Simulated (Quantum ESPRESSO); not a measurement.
# Angle-resolved view of the (100) face of fcc Cu (8-atom slab), part 2 of 2

Wanted: the bands by layer, the work function or ionisation potential, and valence spectra of the (100) face of fcc Cu (8-atom slab).

From the literature, measured:
- Work function, clean Cu(100) surface: 4.65 eV (UPS (He I) secondary electron cut-off, normal emission; single crystal cleaned by Ar+ bombardment and annealing in UHV). “Self-assembly of the chiral donor-acceptor molecule DCzDCN on Cu(100)”, 2023, arxiv:2310.19534.
- Work function, bare Cu(100) surface: 4.73 eV (clean single crystal surface, literature value; cited literature value, quoted in passing; measurement method and temperature not given). Quoted in “Contrasting Mechanisms for Photodissociation of Methyl Halides Adsorbed on Thin Films of C6H6 and C6F6”, 2021, arxiv:2101.10381.

Quantum ESPRESSO 7.5; DFT, PBEsol, plane waves, ultrasoft GBRV pseudopotentials, scalar-relativistic.

So far, work function, upper face (eV): step 4 (planar potential and vacuum level) 4.65.

### Step 6. Bands by layer

The bands are solved at chosen points on the fixed potential, and their plane-wave coefficients give each state's share by layer.

Input file bands.in:

```
&control
  calculation = 'bands'
  prefix = 'pes'
  outdir = './tmp'
  pseudo_dir = './pp'
  verbosity = 'high'
/
&system
  ibrav = 0
  nat = 8
  ntyp = 1
  ecutwfc = 40.0
  ecutrho = 200.0
  occupations = 'smearing'
  nbnd = 84
  smearing = 'fd'
  degauss = 0.00367
/
&electrons
  conv_thr = 4.8e-08
  mixing_beta = 0.3
  electron_maxstep = 120
  mixing_mode = 'local-TF'
  diago_full_acc = .true.
/
ATOMIC_SPECIES
Cu 63.5460 cu_pbesol_v1.2.uspp.F.UPF
CELL_PARAMETERS angstrom
 2.556191030 0.000000000 0.000000000
 0.000000000 2.556191030 0.000000000
 0.000000000 0.000000000 26.652499020
ATOMIC_POSITIONS crystal
Cu 0.000000000 0.000000000 0.728956730
Cu 0.500000000 0.500000000 0.665337810
Cu 0.000000000 0.000000000 0.599375580
Cu 0.500000000 0.500000000 0.533908640
Cu 0.000000000 0.000000000 0.466091360
Cu 0.500000000 0.500000000 0.400624420
Cu 0.000000000 0.000000000 0.334662190
Cu 0.500000000 0.500000000 0.271043270
K_POINTS crystal
48
 0.50000000 0.50000000 0.00000000 1
 0.47500000 0.47500000 0.00000000 1
 0.45000000 0.45000000 0.00000000 1
 0.42500000 0.42500000 0.00000000 1
 0.40000000 0.40000000 0.00000000 1
 0.37500000 0.37500000 0.00000000 1
 ! [... 40 more points ...]
 0.50000000 0.42857143 0.00000000 1
 0.50000000 0.46428571 0.00000000 1
```

On the command line:

```
$ OMP_NUM_THREADS=1 mpirun -n 4 pw.x -nk 4 -in bands.in > bands.out
```

Elapsed: 61 s, on 4 MPI ranks of Intel Xeon Platinum 8488C (Sapphire Rapids), shared host.

A(k,E), total over k along the path and E. Zero: Fermi level.

Ten even steps from '0' (0.0 eV⁻¹) to '9' (23.4 eV⁻¹), each cell a mean:
```
000000000000000000011111000010
010000000000000000000000000000
101000000000000000000000001011
010000000000000000000000010000
100000000000000000000000111111
000000000000000000010001111000
000000000000000000001011210000
000000000000000000001343000000
000000000000000000001200000000
322211121222322222122000011223
999874445667767656766655667999
233358986788887764434434455432
111211257765556789976665322111
111245434322332234467776542111
444446752111111112110012443444
455542123212221232211111245555
332110000122122100011234322333
000010000000000000012200000000
000000000000000000010000000000
000000000000000000000000000000
000000000000000000000000000000
000000000000000000000000000000
```
Columns: k along the path (Å⁻¹) from 0 to 4.20; rows upwards: E (eV) from -7.7 to 3.7.

A(k,E), top over k along the path and E. Zero: Fermi level.

Ten even steps from '_' (0.0 eV⁻¹) to '@' (6.2 eV⁻¹), each cell a mean:
```
______________________________________::::::::..________..__
__..__________________________________________________..____
..__..______________________________________________..__....
__________________________________________________..__..____
____________________..______..__________________........____
______________________......__________..______........______
________________________________________..__..::::__________
________________________________________..==--..____________
________________________________________....________________
==----::::::::::::::::--==----::--::..--::..______..::----==
@@@@@@%%##++==++**######****##******##**********##**%%@@@@@@
..::::--++%%@@##++##########**##**++==--------==++**==--::..
......::....::++##****++++++****##%%%%%%####**==::::::......
......::==++--::--::::::::::::::::----====++++++==--::......
++==========**++::....................________..----======++
----====--::....--::..........::--::::::::::::::--======----
::::::....________..::::::::::..______......::--::....::::::
______________________________________......________________
____________________________________________________________
____________________________________________________________
____________________________________________________________
____________________________________________________________
```
Columns: k along the path (Å⁻¹) from 0 to 4.20; rows upwards: E (eV) from -7.7 to 3.7.

A(k,E), middle over k along the path and E. Zero: Fermi level.

Ten even steps from '_' (0.0 eV⁻¹) to '@' (8.4 eV⁻¹), each cell a mean:
```
____________________________________________________________
______..____________________________________________________
____..______________________________________________..______
__..______________________________________________..________
..________________________________________________..__..::::
________________________________________________........____
________________________________________..____..::::________
________________________________________..::====..__________
________________________________________..--..______________
--::................................__::::________......::--
%%@@@@%%**------====++####****++++******++++++++++++**%%@@%%
----====**%%@@%%##%%%%%%%%%%%%##**==----====--::--==++++----
......::::..::==**####++++++##%%@@@@@@##++++****==--::......
......::--====++++==------------==++**%%@@@@@@##**==::::....
------==++####++--::..........::::::::..____..--====--------
********++--::::::::::::::::::::::::....________..++##******
------::....______..::......::....____..::--==++==::::------
________..__________________________..::--::..______________
______________________________________..____________________
____________________________________..______________________
____________________________________________________________
__________________________________..________________________
```
Columns: k along the path (Å⁻¹) from 0 to 4.20; rows upwards: E (eV) from -7.7 to 3.7.

Peaks of A(k,E) at the labelled points: for each region the eleven nearest the zero at most, each over 6 % of that point's highest, and the highest may be left out; weight and spread sum the levels within three half widths or 0.3 eV, so near peaks share levels. Peaks of the spectral function, the first 40 of 99 rows:

| point | weight on | E (eV) | A (1/eV) | weight near the peak | rms spread of levels (eV) |
| --- | --- | --- | --- | --- | --- |
| M | total | -3.94 | 15.1 | 6 | 0.152 |
| M | total | -3.7 | 13.63 | 4 | 0.118 |
| M | total | -3.14 | 13.25 | 2 | 0 |
| M | total | -2.56 | 13.43 | 2 | 0 |
| M | total | -2.12 | 15.12 | 6 | 0.099 |
| M | total | -1.92 | 22.82 | 8 | 0.152 |
| M | total | -1.68 | 19.63 | 16 | 0.173 |
| M | total | -1.52 | 47.26 | 12 | 0.074 |
| M | total | -1.08 | 13.59 | 2 | 0 |
| M | total | 1.6 | 12.74 | 2 | 0 |
| M | total | 2.52 | 12.73 | 2 | 0 |
| M | top | -3.92 | 5.886 | 1.906 | 0.139 |
| M | top | -3.7 | 3.464 | 1.333 | 0.114 |
| M | top | -3.14 | 3.074 | 0.461 | 0 |
| M | top | -2.56 | 3.748 | 0.563 | 0 |
| M | top | -2.12 | 2.207 | 1.464 | 0.078 |
| M | top | -1.92 | 6.839 | 2.001 | 0.132 |
| M | top | -1.68 | 5.41 | 3.973 | 0.167 |
| M | top | -1.54 | 12.93 | 2.745 | 0.061 |
| M | top | -1.08 | 6.474 | 1 | 0 |
| M | top | 1.6 | 1.973 | 0.308 | 0 |
| M | top | 2.52 | 4.144 | 0.652 | 0 |
| M | middle | -4.42 | 11.95 | 2.9 | 0.047 |
| M | middle | -4.06 | 5.573 | 0.971 | 0.053 |
| M | middle | -3.7 | 5.817 | 1.089 | 0.092 |
| M | middle | -3.14 | 4.642 | 0.7 | 0 |
| M | middle | -2.56 | 4.447 | 0.655 | 0 |
| M | middle | -2.12 | 8.087 | 2.285 | 0.105 |
| M | middle | -1.9 | 6.792 | 3.055 | 0.168 |
| M | middle | -1.68 | 6.89 | 5.923 | 0.17 |
| M | middle | -1.48 | 20.77 | 4.794 | 0.08 |
| M | middle | 1.6 | 6.798 | 1.07 | 0 |
| M | middle | 2.52 | 2.573 | 0.401 | 0 |
| Γ | total | -3.48 | 7.463 | 2 | 0.135 |
| Γ | total | -3.2 | 9.667 | 8 | 0.168 |
| Γ | total | -2.96 | 26.2 | 9 | 0.155 |
| Γ | total | -2.7 | 15.7 | 9 | 0.218 |
| Γ | total | -2.44 | 20.81 | 10 | 0.187 |
| Γ | total | -2.06 | 28.2 | 11 | 0.15 |
| Γ | total | -1.74 | 22.27 | 10 | 0.169 |

States with weight above 0.08 nearest the zero at M of the zone, within the window kept, -8.0 to 3.9 eV (levels that the program groups as degenerate share a row):

| E (eV) | weight, total | weight, top | weight, middle |
| --- | --- | --- | --- |
| -1.94 | 2.00 | 0.68 | 0.53 |
| -1.89 | 2.00 | 0.55 | 0.60 |
| -1.69 | 2.00 | 0.54 | 0.77 |
| -1.57 | 2.00 | 0.74 | 0.34 |
| -1.54 | 2.00 | 1.00 | 0.00 |
| -1.52 | 2.00 | 0.46 | 0.80 |
| -1.49 | 2.00 | 0.00 | 0.89 |
| -1.46 | 2.00 | 0.00 | 2.00 |
| -1.09 | 2.00 | 1.00 | 0.00 |
| 1.60 | 2.00 | 0.31 | 1.07 |

States with weight above 0.08 nearest the zero at Γ of the zone, within the window kept, -8.0 to 3.9 eV (levels that the program groups as degenerate share a row):

| E (eV) | weight, total | weight, top | weight, middle |
| --- | --- | --- | --- |
| -1.85 | 1.00 | 0.31 | 0.28 |
| -1.78 | 1.00 | 0.09 | 0.48 |
| -1.74 | 2.00 | 0.48 | 0.92 |
| -1.66 | 1.00 | 0.04 | 0.76 |
| -1.50 | 2.00 | 0.84 | 0.20 |
| -1.45 | 2.00 | 0.97 | 0.03 |
| -1.42 | 2.00 | 0.56 | 0.67 |
| -0.63 | 1.00 | 0.29 | 0.40 |
| 0.78 | 1.00 | 0.41 | 0.08 |
| 1.58 | 1.00 | 0.29 | 0.32 |

States with weight above 0.08 nearest the zero at X of the zone, within the window kept, -8.0 to 3.9 eV (levels that the program groups as degenerate share a row):

| E (eV) | weight, total | weight, top | weight, middle |
| --- | --- | --- | --- |
| -2.34 | 2.00 | 0.55 | 0.80 |
| -2.03 | 2.00 | 0.26 | 1.00 |
| -1.78 | 2.00 | 0.40 | 1.00 |
| -1.73 | 2.00 | 0.49 | 0.72 |
| -1.59 | 2.00 | 0.69 | 0.45 |
| -1.50 | 2.00 | 0.80 | 0.28 |
| -0.79 | 2.00 | 0.29 | 1.05 |
| -0.44 | 2.00 | 0.30 | 1.19 |
| -0.31 | 2.00 | 0.54 | 0.51 |
| -0.11 | 2.00 | 1.00 | 0.00 |

### Step 7. Summary of results

```
work function                                                                 : 4.65 eV
Cu 3d centre of the filled part above −10 eV, from the plotted curve, middle  : -2.81 eV
Cu 3d centre of the filled part above −10 eV, from the plotted curve, layer 1 : -2.39 eV
Cu 3d centre of the filled part above −10 eV, from the plotted curve, layer 3 : -2.85 eV
```

The Fermi level of the (100) face of fcc Cu (8-atom slab) lies 4.65 eV below the vacuum. Only the strongest levels a point were stored, too few to count surface states. At 21.2 eV the valence spectrum has its highest listed peak within 10.8 eV at 1.9 eV (Cu 3d). At 1486.7 eV the valence spectrum has its highest listed peak within 10.9 eV at 1.9 eV (Cu 3d). The shell named is the one with most of the intensity, cross sections included, not always the one with most states there. In the main run, from 1486.7 eV towards hard X-rays the Cu 4s share grows by 25 points, as its cross section falls more slowly with photon energy than those of the shells it gains on. Against experiment, the work function is 4.65 eV here and 4.65 eV measured (“Self-assembly of the chiral donor-acceptor molecule DCzDCN on Cu(100)”, 2023, arxiv:2310.19534), alike to 0.05 eV. Papers on this face give 4.65 to 4.73 eV, so a single measurement carries that much doubt. Small or evenly spaced maxima in the DOS and spectra can be ripples of the k-mesh or the slab's few quantum-well levels. The slab's own atoms span 12.2 Å, so bulk bands appear as a few quantum-well levels, and states of the two faces can mix.

[Logs are printed without paths, hosts, clocks, repeated set-up lines and the standing remarks that a program may print on its own settings, such as how far it seeks lower states.]

[Hosts, paths, dates, database ids (printed as entryN), source tags and the programs' standing remarks are cut or masked in the printed files.]

[Maps of the electrostatic potential energy from the unnamed code leave out the sawtooth potential of an applied field or a dipole correction, so their vacuum need not be flat; work functions include it.]
